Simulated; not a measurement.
## Ca (Im-3m, 1 atom in the cell): heat capacity C_V against temperature, fitted and tested on a withheld row

This is not the structure that Ca takes at ambient pressure and room temperature (fcc); it is a model or a phase of other conditions.

The database entry behind the starting cell lists a temperature of 740 K, so it need not match the best structure at ambient conditions.

System: Ca (Im-3m, 1 atom in the cell), 1 Ca in the cell. Cell as run: a = 3.743, b = 3.743, c = 3.743 Å, angles 109.5, 109.5, 109.5°, 1 atoms. From the study “Ca (Im-3m, 1 atom in the cell): from the cell to its phonons”.

Method: DFT PBEsol, scalar-relativistic, plane waves, PAW. Settings shared by all rows: cutoff 420 eV, 12×12×12 k-mesh, 4×4×4 q-mesh, Methfessel-Paxton occupations, smearing width 0.15 eV. These are harmonic frequencies at zero temperature: anharmonic shifts, linewidths and thermal expansion are left out.

Harmonic thermodynamic functions per atom, from the density of states. Interpolated from a 4×4×4 q mesh.

Results; the value marked ? is withheld:

```csv
temperature (K),heat capacity C_V (J/mol-atom/K)
0,0.00
50,11.74
100,19.94
200,23.52
300,24.29
400,?
500,24.70
600,24.78
700,24.82
800,24.85
900,24.87
1000,24.88
```

**Question.** Fit the rows given and predict the heat capacity C_V at temperature = 400 K.

**Law.** At high temperature the harmonic heat capacity approaches 3R as C_V = 3R (1 − Θ²/20T² + b/T⁴), a parabola in 1/T², with Θ the second-moment Debye temperature. Only rows above 0.85 × 3R are used. In symbols, C_V = c0 + c1 w + c2 w², w = 10⁴/T², with heat capacity C_V in J/mol-atom/K.

**Fit.** Least squares on 8 rows gives c0 = 24.9428, c1 = -6.0315 and c2 = 1.3619.

```csv
temperature (K),w,computed,fit,computed − fit
200,0.25,23.52,23.520,0.000
300,0.11111,24.29,24.289,0.001
500,0.04,24.70,24.704,-0.004
600,0.027778,24.78,24.776,0.004
700,0.020408,24.82,24.820,0.000
800,0.015625,24.85,24.849,0.001
900,0.012346,24.87,24.869,0.001
1000,0.01,24.88,24.883,-0.003
```

The intercept, 24.94, stands against 3R = 24.94 J/(mol K). From the linear term, Θ = √(−20 × 10⁴ c1 / c0) = 220 K.

**Prediction.** At temperature = 400 K, w = 0.0625, so the law predicts 24.571 J/mol-atom/K. The computed value is 24.57 J/mol-atom/K, within one unit of its last digit of the prediction. The row lies between fitted rows, so this is an interpolation. The miss is of the size of the rounding of the printed values.

Cost of the run (DFPT phonons, PBEsol, Ca, 1 atom, k-mesh 12×12×12, cutoff 420 eV, q-mesh 4×4×4): 52 s of wall time on 4 threads of Arm Neoverse V2, shared host.

[Logs are printed without paths, hosts, clocks, repeated set-up lines and the standing remarks that a program may print on its own settings, such as how far it seeks lower states.]

[Hosts, paths, dates, database ids (printed as entryN), source tags and the programs' standing remarks are cut or masked in the printed files.]
